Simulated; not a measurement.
# The self-interstitial Be_i (9-fold void) in Be3N2 (P6_3/mmc) at charge 0

One charge state (0) of a self-interstitial in Be3N2 (P6_3/mmc), run in a cell of 120 host atoms with 1 Be put in.

Main program and level: unnamed code; plane-wave PAW DFT, PBEsol; relaxation and single points of a defect supercell.

**1. The structure**

The cell holds 121 atoms: 73 Be and 48 N. Its edges and angles: a = 9.829 Å, b = 9.829 Å, c = 9.710 Å, α = 90.0°, β = 90.0°, γ = 120.0°. It derives from Be3N2 (space group P6_3/mmc). Nearest the centre at fractional (0.500, 0.833, 0.836): Be121 at 0.00 Å, N118 at 1.84 Å, Be107 at 1.84 Å, Be48 at 1.84 Å, N60 at 1.84 Å, N89 at 1.84 Å, Be76 at 1.84 Å, Be97 at 1.84 Å.

The host's dielectric constants go in as inputs: (4.54, 4.54, 5.47) for the electrons alone, (11.71, 11.71, 32.82) with the ions, from a response run on this crystal (DFPT, PBEsol) at that run's own cell.

The cell's shortest repeat is 9.7 Å.

**2. Relaxing the atoms, PBEsol**

Each atom starts 0.05 Å or so off its site in a random direction: a symmetric start keeps its symmetry, and would miss off-centre moves and Jahn–Teller distortions. Forces are taken at one point at (¼, ¼, ¼).

The input, q0.relax/input.yaml:

```yaml
crystal:
  lattice:
    - [8.51188336, 4.91433815, 0.0]
    - [-8.51188336, 4.91433815, 0.0]
    - [0.0, 0.0, 9.71005664]
  atoms:
    - { symbol: Be, position: [0.0, 0.33333333, 0.07824696] }
    - { symbol: Be, position: [0.16666667, 0.16666667, 0.07824696] }
    - { symbol: Be, position: [0.33333333, 0.0, 0.07824696] }
    - { symbol: Be, position: [0.0, 0.16666667, 0.57824696] }
    - { symbol: Be, position: [0.16666667, 0.0, 0.57824696] }
    - { symbol: Be, position: [0.33333333, 0.33333333, 0.57824696] }
    - { symbol: Be, position: [0.0, 0.16666667, 0.92175304] }
    - { symbol: Be, position: [0.16666667, 0.0, 0.92175304] }
    - { symbol: Be, position: [0.33333333, 0.33333333, 0.92175304] }
    - { symbol: Be, position: [0.0, 0.33333333, 0.42175304] }
    - { symbol: Be, position: [0.16666667, 0.16666667, 0.42175304] }
    - { symbol: Be, position: [0.33333333, 0.0, 0.42175304] }
    - { symbol: Be, position: [0.0, 0.0, 0.25] }
    - { symbol: Be, position: [0.16666667, 0.33333333, 0.25] }
    - { symbol: Be, position: [0.33333333, 0.16666667, 0.25] }
    - { symbol: Be, position: [0.0, 0.0, 0.75] }
    - { symbol: Be, position: [0.16666667, 0.33333333, 0.75] }
    - { symbol: Be, position: [0.33333333, 0.16666667, 0.75] }
    - { symbol: "N", position: [0.0, 0.0, 0.0] }
    - { symbol: "N", position: [0.16666667, 0.33333333, 0.0] }
    - { symbol: "N", position: [0.33333333, 0.16666667, 0.0] }
    - { symbol: "N", position: [0.0, 0.0, 0.5] }
    - { symbol: "N", position: [0.16666667, 0.33333333, 0.5] }
    - { symbol: "N", position: [0.33333333, 0.16666667, 0.5] }
    - { symbol: "N", position: [0.0, 0.33333333, 0.25] }
    - { symbol: "N", position: [0.16666667, 0.16666667, 0.25] }
    - { symbol: "N", position: [0.33333333, 0.0, 0.25] }
    - { symbol: "N", position: [0.0, 0.16666667, 0.75] }
    - { symbol: "N", position: [0.16666667, 0.0, 0.75] }
    - { symbol: "N", position: [0.33333333, 0.33333333, 0.75] }
    - { symbol: Be, position: [0.0, 0.83333333, 0.07824696] }
    - { symbol: Be, position: [0.16666667, 0.66666667, 0.07824696] }
    - { symbol: Be, position: [0.33333333, 0.5, 0.07824696] }
    - { symbol: Be, position: [0.0, 0.66666667, 0.57824696] }
    - { symbol: Be, position: [0.16666667, 0.5, 0.57824696] }
    - { symbol: Be, position: [0.33333333, 0.83333333, 0.57824696] }
    - { symbol: Be, position: [0.0, 0.66666667, 0.92175304] }
    - { symbol: Be, position: [0.16666667, 0.5, 0.92175304] }
    - { symbol: Be, position: [0.33333333, 0.83333333, 0.92175304] }
    - { symbol: Be, position: [0.0, 0.83333333, 0.42175304] }
    - { symbol: Be, position: [0.16666667, 0.66666667, 0.42175304] }
    - { symbol: Be, position: [0.33333333, 0.5, 0.42175304] }
    - { symbol: Be, position: [0.0, 0.5, 0.25] }
    - { symbol: Be, position: [0.16666667, 0.83333333, 0.25] }
    - { symbol: Be, position: [0.33333333, 0.66666667, 0.25] }
    - { symbol: Be, position: [0.0, 0.5, 0.75] }
    - { symbol: Be, position: [0.16666667, 0.83333333, 0.75] }
    - { symbol: Be, position: [0.33333333, 0.66666667, 0.75] }
    - { symbol: "N", position: [0.0, 0.5, 0.0] }
    - { symbol: "N", position: [0.16666667, 0.83333333, 0.0] }
    - { symbol: "N", position: [0.33333333, 0.66666667, 0.0] }
    - { symbol: "N", position: [0.0, 0.5, 0.5] }
    - { symbol: "N", position: [0.16666667, 0.83333333, 0.5] }
    - { symbol: "N", position: [0.33333333, 0.66666667, 0.5] }
    - { symbol: "N", position: [0.0, 0.83333333, 0.25] }
    - { symbol: "N", position: [0.16666667, 0.66666667, 0.25] }
    - { symbol: "N", position: [0.33333333, 0.5, 0.25] }
    - { symbol: "N", position: [0.0, 0.66666667, 0.75] }
    - { symbol: "N", position: [0.16666667, 0.5, 0.75] }
    - { symbol: "N", position: [0.33333333, 0.83333333, 0.75] }
    - { symbol: Be, position: [0.5, 0.33333333, 0.07824696] }
    - { symbol: Be, position: [0.66666667, 0.16666667, 0.07824696] }
    - { symbol: Be, position: [0.83333333, 0.0, 0.07824696] }
    - { symbol: Be, position: [0.5, 0.16666667, 0.57824696] }
    - { symbol: Be, position: [0.66666667, 0.0, 0.57824696] }
    - { symbol: Be, position: [0.83333333, 0.33333333, 0.57824696] }
    - { symbol: Be, position: [0.5, 0.16666667, 0.92175304] }
    - { symbol: Be, position: [0.66666667, 0.0, 0.92175304] }
    - { symbol: Be, position: [0.83333333, 0.33333333, 0.92175304] }
    - { symbol: Be, position: [0.5, 0.33333333, 0.42175304] }
    - { symbol: Be, position: [0.66666667, 0.16666667, 0.42175304] }
    - { symbol: Be, position: [0.83333333, 0.0, 0.42175304] }
    - { symbol: Be, position: [0.5, 0.0, 0.25] }
    - { symbol: Be, position: [0.66666667, 0.33333333, 0.25] }
    - { symbol: Be, position: [0.83333333, 0.16666667, 0.25] }
    - { symbol: Be, position: [0.5, 0.0, 0.75] }
    - { symbol: Be, position: [0.66666667, 0.33333333, 0.75] }
    - { symbol: Be, position: [0.83333333, 0.16666667, 0.75] }
    - { symbol: "N", position: [0.5, 0.0, 0.0] }
    - { symbol: "N", position: [0.66666667, 0.33333333, 0.0] }
    - { symbol: "N", position: [0.83333333, 0.16666667, 0.0] }
    - { symbol: "N", position: [0.5, 0.0, 0.5] }
    - { symbol: "N", position: [0.66666667, 0.33333333, 0.5] }
    - { symbol: "N", position: [0.83333333, 0.16666667, 0.5] }
    - { symbol: "N", position: [0.5, 0.33333333, 0.25] }
    - { symbol: "N", position: [0.66666667, 0.16666667, 0.25] }
    - { symbol: "N", position: [0.83333333, 0.0, 0.25] }
    - { symbol: "N", position: [0.5, 0.16666667, 0.75] }
    - { symbol: "N", position: [0.66666667, 0.0, 0.75] }
    - { symbol: "N", position: [0.83333333, 0.33333333, 0.75] }
    - { symbol: Be, position: [0.5, 0.83333333, 0.07824696] }
    - { symbol: Be, position: [0.66666667, 0.66666667, 0.07824696] }
    - { symbol: Be, position: [0.83333333, 0.5, 0.07824696] }
    - { symbol: Be, position: [0.5, 0.66666667, 0.57824696] }
    - { symbol: Be, position: [0.66666667, 0.5, 0.57824696] }
    - { symbol: Be, position: [0.83333333, 0.83333333, 0.57824696] }
    - { symbol: Be, position: [0.5, 0.66666667, 0.92175304] }
    - { symbol: Be, position: [0.66666667, 0.5, 0.92175304] }
    - { symbol: Be, position: [0.83333333, 0.83333333, 0.92175304] }
    - { symbol: Be, position: [0.5, 0.83333333, 0.42175304] }
    - { symbol: Be, position: [0.66666667, 0.66666667, 0.42175304] }
    - { symbol: Be, position: [0.83333333, 0.5, 0.42175304] }
    - { symbol: Be, position: [0.5, 0.5, 0.25] }
    - { symbol: Be, position: [0.66666667, 0.83333333, 0.25] }
    - { symbol: Be, position: [0.83333333, 0.66666667, 0.25] }
    - { symbol: Be, position: [0.5, 0.5, 0.75] }
    - { symbol: Be, position: [0.66666667, 0.83333333, 0.75] }
    - { symbol: Be, position: [0.83333333, 0.66666667, 0.75] }
    - { symbol: "N", position: [0.5, 0.5, 0.0] }
    - { symbol: "N", position: [0.66666667, 0.83333333, 0.0] }
    - { symbol: "N", position: [0.83333333, 0.66666667, 0.0] }
    - { symbol: "N", position: [0.5, 0.5, 0.5] }
    - { symbol: "N", position: [0.66666667, 0.83333333, 0.5] }
    - { symbol: "N", position: [0.83333333, 0.66666667, 0.5] }
    - { symbol: "N", position: [0.5, 0.83333333, 0.25] }
    - { symbol: "N", position: [0.66666667, 0.66666667, 0.25] }
    - { symbol: "N", position: [0.83333333, 0.5, 0.25] }
    - { symbol: "N", position: [0.5, 0.66666667, 0.75] }
    - { symbol: "N", position: [0.66666667, 0.5, 0.75] }
    - { symbol: "N", position: [0.83333333, 0.83333333, 0.75] }
    - { symbol: Be, position: [0.5, 0.833333, 0.835757] }
  host:
    repeats: [2, 2, 1]
    atoms:
      - { symbol: Be, position: [0.0, 0.66666667, 0.07824696] }
      - { symbol: Be, position: [0.33333333, 0.33333333, 0.07824696] }
      # ... 28 more atoms of the perfect host
basis:
  ecutwfc: 420
  xc_grid: 2
hamiltonian:
  xc: pbesol
kpoints:
  mp_grid: { grid: [1, 1, 1], shift: [0.25, 0.25, 0.25] }
scf:
  occupations: { method: fixed }
  max_iter: 80
output:
  forces: true
  charged_corrections:
    epsilon: [4.54, 4.54, 5.47]
    static_epsilon: [11.71, 11.71, 32.82]
    defect_position: [0.5, 0.833333, 0.835757]
relax:
  f_tol: 0.02
  max_steps: 80
  random_displacement: { amplitude: 0.05, seed: 5310 }
checkpoint:
  write: "../q0.relax.run"
  compress: false
  write_wavefunctions: true
  write_every: 100000
```

The run is started by

```console
$ dft run input.yaml --threads 4 --pin off --max-ram 7536MiB --backend cpu --events-out ev --progress --plain --runs-dir out
```

Numbers of over 12 decimals in the logs are rounded to 6 here.

Output:

```text
[... repeated set-up lines and file paths are left out, and long positions are rounded to six places ...]
Engine: dft, aarch64-unknown-linux-gnu
Pseudopotentials: kind: paw
Pseudopotential: Be, paw, valence charge 2, recommended cutoff 420 eV (normal), Be.paw
Pseudopotential: N, paw, valence charge 5, recommended cutoff 420 eV (normal), N.paw
Functional definition: PBEsol
  exchange = pbesol_x
  correlation = pbesol_c
Crystal: 121 atoms, lattice volume = 812.349 Å³
Basis set: ecut = 420 eV, 15933 PW (Γ), exchange–correlation on 144×144×144 points (8 copies of the dense FFT grid, shifted against one another)
Bands: 314, of which v1, the nominal top of the filled ones, is band 193 counted from 1 (192 counted from 0)
Symmetry: 1 space group operations
k-points: 1
Non-local potential: Be, projectors of the file, l = 0: 2, l = 1: 2, l = 2: 1
Non-local potential: N, projectors of the file, l = 0: 2, l = 1: 2, l = 2: 1
PAW form: soft (Blöchl's): semilocal exchange-correlation on the pseudo side does not see the compensation charge
PAW frozen core: Be, regenerated for the run's functional, and the local potential with it (the file was generated under x = pbe(κ = 0.804, μ = 0.219515), c = pbe(β = 0.066725))
PAW frozen core: N, regenerated for the run's functional, and the local potential with it (the file was generated under x = pbe(κ = 0.804, μ = 0.219515), c = pbe(β = 0.066725))
PAW one-centre angular grid: Be, 110 points (default); XC on 64 Gauss nodes
PAW one-centre angular grid: N, 110 points (default); XC on 64 Gauss nodes
Initial density: superposition of atomic densities (neutral atoms: chi_scale 0, normalization atom), corrected by the library's trained network
Initial wavefunctions: pseudopotential atomic-orbital guess
Functional: x = pbesol(κ = 0.804, μ = 0.123457), c = pbesol(β = 0.046)
SCF iter   1: F=—  HF=-24886.234980 eV  |F-HF|=—  |Δ(HF+E_count)|=         —  Δρ=1.46e-2  dr2=3.58e0  ethr=1.77e-3  ⟨swp⟩=6.0  Hψ=1345  notcnv=0  defer=116
preconditioner: auto → Resta (q_TF=auto, 2.410 Å⁻¹)  ε∞=3.7  [insulator: Δε(μ)=0.882 eV  Ē_g=15.437 eV  n_scr=198 (ndim 8)  ℏωp=25.6 eV  f_vac=0.000  ε∞_Penn≈3.7]
SCF iter   2: F=—  HF=-24885.480284 eV  |F-HF|=—  |Δ(HF+E_count)|=   7.55e-1  Δρ=4.40e-3  dr2=1.77e-1  ethr=9.28e-4  ⟨swp⟩=4.0  Hψ=473  notcnv=0  defer=119
SCF iter   3: F=—  HF=-24885.436939 eV  |F-HF|=—  |Δ(HF+E_count)|=   4.33e-2  Δρ=2.11e-3  dr2=4.58e-2  ethr=4.57e-5  ⟨swp⟩=2.0  Hψ=469  notcnv=0  defer=119
SCF iter   4: F=—  HF=-24885.423684 eV  |F-HF|=—  |Δ(HF+E_count)|=   1.33e-2  Δρ=8.96e-4  dr2=9.48e-3  ethr=1.19e-5  ⟨swp⟩=3.0  Hψ=351  notcnv=0  defer=119
SCF iter   5: F=—  HF=-24885.421837 eV  |F-HF|=—  |Δ(HF+E_count)|=   1.85e-3  Δρ=1.91e-4  dr2=3.38e-4  ethr=2.45e-6  ⟨swp⟩=2.0  Hψ=378  notcnv=0  defer=119
SCF iter   6: F=—  HF=-24885.421799 eV  |F-HF|=—  |Δ(HF+E_count)|=   3.83e-5  Δρ=8.96e-5  dr2=7.59e-5  ethr=8.76e-8  ⟨swp⟩=3.0  Hψ=507  notcnv=0  defer=119
SCF iter   7: F=-24885.421784 eV  HF=-24885.421789 eV  |F-HF|=4.65e-6  |Δ(HF+E_count)|=   1.00e-5  Δρ=2.82e-5  dr2=7.24e-6  ethr=2.59e-9  ⟨swp⟩=4.0  Hψ=890  notcnv=0
SCF 1 converged in 7 iterations: F = -24885.421784 eV  dr2 = 7.24e-6
  greatest PAW one-centre occupation: 0.790 electrons in one spin orbital (limit 2), on the N atom at site 115 (counted from 0), in its partial waves of l = 0
relax step   1: F+E_penalty+E_count = -24885.42178442 eV  Δ(F+E_penalty+E_count) = +0.000e0 eV  max|allowed force component| = 4.524e0 eV/Å  Δτ_max = 0.0000 Å  (7 SCF iters, dr2 threshold 1.00e-5 eV, accepted)
[... the SCF cycles and remarks between the steps are left out from here to the last step ...]
relax step   2: F+E_penalty+E_count = -24888.80879280 eV  Δ(F+E_penalty+E_count) = -3.387e0 eV  max|allowed force component| = 4.053e0 eV/Å  Δτ_max = 0.1141 Å  (6 SCF iters, dr2 threshold 1.00e-4 eV, accepted)
relax step   3: F+E_penalty+E_count = -24890.99214760 eV  Δ(F+E_penalty+E_count) = -2.183e0 eV  max|allowed force component| = 1.659e0 eV/Å  Δτ_max = 0.1971 Å  (6 SCF iters, dr2 threshold 1.00e-4 eV, accepted)
relax step   4: F+E_penalty+E_count = -24891.98621313 eV  Δ(F+E_penalty+E_count) = -9.941e-1 eV  max|allowed force component| = 5.628e-1 eV/Å  Δτ_max = 0.2000 Å  (6 SCF iters, dr2 threshold 1.00e-4 eV, accepted)
relax step   5: F+E_penalty+E_count = -24892.20454508 eV  Δ(F+E_penalty+E_count) = -2.183e-1 eV  max|allowed force component| = 1.662e0 eV/Å  Δτ_max = 0.2000 Å  (6 SCF iters, dr2 threshold 3.65e-5 eV, accepted)
relax step   6: F+E_penalty+E_count = -24892.48396225 eV  Δ(F+E_penalty+E_count) = -2.794e-1 eV  max|allowed force component| = 4.914e-1 eV/Å  Δτ_max = 0.0626 Å  (5 SCF iters, dr2 threshold 1.00e-4 eV, accepted)
relax step   7: F+E_penalty+E_count = -24892.34901930 eV  Δ(F+E_penalty+E_count) = +1.349e-1 eV  max|allowed force component| = 7.693e-1 eV/Å  Δτ_max = 0.2000 Å  (6 SCF iters, dr2 threshold 2.11e-5 eV, rejected (line search))
relax step   8: F+E_penalty+E_count = -24892.62810139 eV  Δ(F+E_penalty+E_count) = -1.441e-1 eV  max|allowed force component| = 1.230e-1 eV/Å  Δτ_max = 0.0960 Å  (8 SCF iters, accepted)
relax step   9: F+E_penalty+E_count = -24892.62750330 eV  Δ(F+E_penalty+E_count) = +5.981e-4 eV  max|allowed force component| = 1.378e-1 eV/Å  Δτ_max = 0.0475 Å  (6 SCF iters, dr2 threshold 9.46e-7 eV, rejected (line search))
relax step  10: F+E_penalty+E_count = -24892.64423622 eV  Δ(F+E_penalty+E_count) = -1.613e-2 eV  max|allowed force component| = 5.114e-2 eV/Å  Δτ_max = 0.0231 Å  (7 SCF iters, accepted)
relax step  11: F+E_penalty+E_count = -24892.65250384 eV  Δ(F+E_penalty+E_count) = -8.268e-3 eV  max|allowed force component| = 4.062e-2 eV/Å  Δτ_max = 0.0500 Å  (7 SCF iters, accepted)
relax step  12: F+E_penalty+E_count = -24892.64655061 eV  Δ(F+E_penalty+E_count) = +5.953e-3 eV  max|allowed force component| = 3.499e-1 eV/Å  Δτ_max = 0.0210 Å  (6 SCF iters, rejected (line search))
relax step  13: F+E_penalty+E_count = -24892.65468306 eV  Δ(F+E_penalty+E_count) = -2.179e-3 eV  max|allowed force component| = 2.630e-2 eV/Å  Δτ_max = 0.0102 Å  (6 SCF iters, accepted)
relax step  14: F+E_penalty+E_count = -24892.65529185 eV  Δ(F+E_penalty+E_count) = -6.088e-4 eV  max|allowed force component| = 2.762e-2 eV/Å  Δτ_max = 0.0072 Å  (5 SCF iters, accepted)
SCF iter   1: F=—  HF=-24892.654825 eV  |F-HF|=—  |Δ(HF+E_count)|=         —  Δρ=1.88e-4  dr2=4.04e-4  ethr=1.12e-6  ⟨swp⟩=4.0  Hψ=582  notcnv=0  defer=119
SCF iter   2: F=—  HF=-24892.654716 eV  |F-HF|=—  |Δ(HF+E_count)|=   1.09e-4  Δρ=9.50e-5  dr2=8.64e-5  ethr=1.05e-7  ⟨swp⟩=2.0  Hψ=323  notcnv=0  defer=112
SCF iter   3: F=—  HF=-24892.655367 eV  |F-HF|=—  |Δ(HF+E_count)|=   6.51e-4  Δρ=2.77e-5  dr2=5.94e-6  ethr=2.24e-8  ⟨swp⟩=2.0  Hψ=347  notcnv=0  defer=112
SCF iter   4: F=—  HF=-24892.655366 eV  |F-HF|=—  |Δ(HF+E_count)|=   1.47e-6  Δρ=7.66e-6  dr2=3.68e-7  ethr=1.54e-9  ⟨swp⟩=2.0  Hψ=395  notcnv=0  defer=112
SCF iter   5: F=-24892.655366 eV  HF=-24892.655366 eV  |F-HF|=1.49e-8  |Δ(HF+E_count)|=   6.51e-8  Δρ=1.82e-6  dr2=2.42e-8  ethr=2.59e-11  ⟨swp⟩=4.0  Hψ=758  notcnv=0
SCF 15 converged in 5 iterations: F = -24892.655366 eV  dr2 = 2.42e-8
relax step  15: F+E_penalty+E_count = -24892.65536567 eV  Δ(F+E_penalty+E_count) = -7.382e-5 eV  max|allowed force component| = 1.199e-2 eV/Å  Δτ_max = 0.0031 Å  (5 SCF iters, accepted)
NSCF: frozen V_eff on 1 k-points
the band table was solved once a step of the walk had ended and its energy, with any forces and stress, was formed, with the checks that follow a solve (1673 applications of the Hamiltonian). They found nothing against the state; [...]
SCF converged after 5 iterations
Free energy (F): -24892.655366 eV
Harris-Foulkes:  -24892.655366 eV  (|F-HF|=1.49e-8)
Internal energy: -24892.655366 eV  (E = F + TS)
E sigma→0 (E₀):  -24892.655366 eV
Fermi energy:    9.986141 eV
--- Per-component energies (eV) ---
  E_band       = 703.778133
  E_kinetic    = 8016.451197
  E_local      = -9734.574229  (includes V_loc(G=0)·N_el)
  E_nonlocal   = 2526.555837
  E_hartree    = 3102.391897
  E_xc         = -4363.497880
  E_vxc        = -5265.036466  (∫ρ·V_xc dr)
  E_paw        = -10079.492174  (= ΣΔE_a)
  E_vpaw       = -1044.408801  (= ΣTr[D̂ρ^β])
  E_aug_tail   = 0.004629  (compensation charges beyond the density's cutoff)
  E_ewald      = -14362.539174
  E_core_change = 2.044531  (= ΣΔE_core)
  E_smearing   = -0.000000  (= −TS)
  E_closure    = -0.000000  (closes the sum)
  Σ components = -24892.655366   (vs F -24892.655366, Δ=0.00e0)
--- Forces (eV/Å), atoms counted from 1 ---
  atom   1  Be    -0.00002105     0.00125367     0.00099805
  atom   2  Be     0.00002229     0.00028061     0.00176763
  [... 36 atoms left out ...]
  atom  39  Be     0.00221264     0.00160805    -0.00672896
  [... 8 atoms left out ...]
  atom  48  Be     0.00015157    -0.00645904     0.00437267
  [... 11 atoms left out ...]
  atom  60  N     -0.00278272     0.00082110     0.00601238
  [... 7 atoms left out ...]
  atom  68  Be     0.00026088    -0.00150444    -0.00304523
  [... 7 atoms left out ...]
  atom  76  Be     0.00116729    -0.00250381    -0.00105791
  [... 12 atoms left out ...]
  atom  89  N     -0.00067228     0.00204030     0.00265011
  [... 7 atoms left out ...]
  atom  97  Be     0.00018091     0.00148775    -0.00849540
  [... 9 atoms left out ...]
  atom 107  Be     0.00150841    -0.00157024     0.00033035
  [... 10 atoms left out ...]
  atom 118  N      0.00237635    -0.00028543     0.00630245
  [... 2 atoms left out ...]
  atom 121  Be    -0.00516385     0.01198728     0.01012325
  max |Σ_I F_I| component: 2.00e-6 eV/Å
--- Band table (eV) ---
  k-point 0: bands = ["-8.3031", "-7.9916", "-7.8540", "-7.8090", [... 306 left out ...] "19.5772", "19.6099", "19.7054", "19.7809"]
--- Relaxed structure (15 steps of the walk, 12 accepted, 0 SCFs on fresh bases) ---
  F+E_penalty+E_count = -24892.65536567 eV   max|allowed force component| = 1.199e-2 eV/Å
  atoms:
    - { symbol: Be, position: [2.342239552755032e-5, 0.333309, 0.078014] }
    - { symbol: Be, position: [0.166769, 0.166504, 0.078696] }
    [... 36 atoms left out ...]
    - { symbol: Be, position: [0.372009, 0.833243, 0.920203] }
    [... 8 atoms left out ...]
    - { symbol: Be, position: [0.318119, 0.651411, 0.704930] }
    [... 11 atoms left out ...]
    - { symbol: N, position: [0.337413, 0.833228, 0.742263] }
    [... 7 atoms left out ...]
    - { symbol: Be, position: [0.628305, -0.038401, 0.920030] }
    [... 7 atoms left out ...]
    - { symbol: Be, position: [0.499970, 0.015109, 0.704872] }
    [... 12 atoms left out ...]
    - { symbol: N, position: [0.662515, -0.004201, 0.742069] }
    [... 7 atoms left out ...]
    - { symbol: Be, position: [0.499937, 0.705316, 0.920239] }
    [... 9 atoms left out ...]
    - { symbol: Be, position: [0.681819, 0.833262, 0.704836] }
    [... 10 atoms left out ...]
    - { symbol: N, position: [0.499945, 0.670695, 0.742271] }
    [... 2 atoms left out ...]
    - { symbol: Be, position: [0.499909, 0.833167, 0.775001] }
```

Elapsed: 3.1 min, on 4 threads of Arm Neoverse V1, shared host; peak memory 1.7 GiB.

Relaxation path:

```csv
step,energy less that of the first step (eV),largest force component (eV/Å)
1,0.0000,4.5242
2,-3.3870,4.0528
3,-5.5704,1.6586
4,-6.5644,0.5628
5,-6.7828,1.6624
6,-7.0622,0.4914
7,-6.9272,0.7693
8,-7.2063,0.1230
9,-7.2057,0.1378
10,-7.2225,0.0511
11,-7.2307,0.0406
12,-7.2248,0.3499
13,-7.2329,0.0263
14,-7.2335,0.0276
15,-7.2336,0.0120
```

Relaxation steps 7, 9, 12 were tried and not accepted.

The atoms that moved most (Å, from the sites as typed, ahead of the random displacement):

```csv
atom,dx,dy,dz,length
Be121,0.000,-0.001,-0.591,0.591
Be107,0.129,0.075,-0.440,0.465
Be76,-0.129,0.075,-0.440,0.464
Be48,0.000,-0.149,-0.439,0.464
Be97,-0.330,0.190,-0.016,0.381
Be39,0.330,0.190,-0.017,0.381
Be68,0.000,-0.377,-0.018,0.377
Be78,0.000,-0.046,0.239,0.244
```

The largest force component ends at 0.0120 eV/Å, within the tolerance of 0.02 eV/Å. The energy fell by 7.23 eV, counted from the randomly displaced start.

Neighbours of Be121 at the end:

```csv
atom,distance (Å)
N118,1.628
N60,1.629
N89,1.630
Be97,1.889
Be39,1.889
Be68,1.891
Be48,1.912
Be107,1.913
Be76,1.913
```

(Part 1 of 2 ends here.)

[Logs are printed without paths, hosts, clocks, repeated set-up lines and the standing remarks that a program may print on its own settings, such as how far it seeks lower states.]

[Hosts, paths, dates, database ids (printed as entryN), source tags and the programs' standing remarks are cut or masked in the printed files.]

[A defect's name tells the site on which it was built; relaxed atoms can leave that site.]

[For some hosts the program warned that the k-mesh of the response run may be too coarse for force constants and the static dielectric constant; such warnings are not shown here.]
